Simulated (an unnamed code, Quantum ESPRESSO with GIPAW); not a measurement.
# C_Q, η_Q and the second-order shift of 43Ca in CaZnF4

A plane-wave PAW calculation (PBEsol, the unnamed code) gives this electric field gradient, in 10²¹ V/m² and Cartesian axes, at one Ca site of CaZnF4 (atom 3; CaF8; site symmetry -4):

```
      0.2576        0.0000        0.0000
      0.0000        0.2576        0.0000
      0.0000        0.0000       -0.5153
```

43Ca has spin 7/2, Q = -0.0408 barn and |γ|/2π = 2.8689 MHz/T. The cell is the I4_1/a form of a database entry, atoms relaxed, static and at 0 K. The PAW files were made for PBE.

**Task.** Find C_Q, η_Q and ν_Q, and the shift and width of the central transition under fast MAS at 18.8 T and 20 T.

1. The tensor is symmetric and traceless. Its eigenvalues, ordered by size, are V_xx = 0.2576, V_yy = 0.2576 and V_zz = -0.5153.

2. η_Q = (V_xx − V_yy)/V_zz = 0.000.

3. C_Q = eQV_zz/h. One unit of 10²¹ V/m² with one barn gives 24.18 MHz, so C_Q = 24.18 × −0.0408 × −0.5153 = 0.508 MHz. A spectrum shows its size, not its sign.

4. ν_Q = 3C_Q/[2I(2I−1)] = 0.036 MHz in size, and P_Q = |C_Q|√(1 + η²/3) = 0.508 MHz.

5. The resonances lie at ν0 = 53.94 and 57.38 MHz, so ν_Q/ν0 is 0.001 at most and second order holds. The centre of gravity moves by δ_Q = −(3/40)(P_Q/ν0)² F × 10⁶ ppm, with F = [I(I+1) − 3/4]/[I²(2I−1)²] = 0.03401: -0.227 ppm at 18.8 T and -0.200 ppm at 20 T.

6. Summing the second-order term over orientations gives a full width of 0.486 ppm (0.026 kHz) and 0.429 ppm (0.025 kHz). In ppm both fall as 1/B²: (18.8/20)² = 0.884. The spinning rate must pass the static width for this shape to show cleanly.

Cost of the run (unnamed code, SCF and fields at the nuclei, PBEsol, CaZnF4, 12 atoms, k-mesh 5×5×5, cutoff 420 eV): 5.3 s of wall time on 4 threads of Arm Neoverse V1, shared host.

[Banner, clock, file and message-heading lines were taken out of the pw.x and gipaw.x logs.]

[Logs are printed without paths, hosts, clocks, repeated set-up lines and the standing remarks that a program may print on its own settings, such as how far it seeks lower states.]

[Hosts, paths, dates, database ids (printed as entryN), source tags and the programs' standing remarks are cut or masked in the printed files.]

[This study's Quantum ESPRESSO runs used a patched development version (8.0dev).]
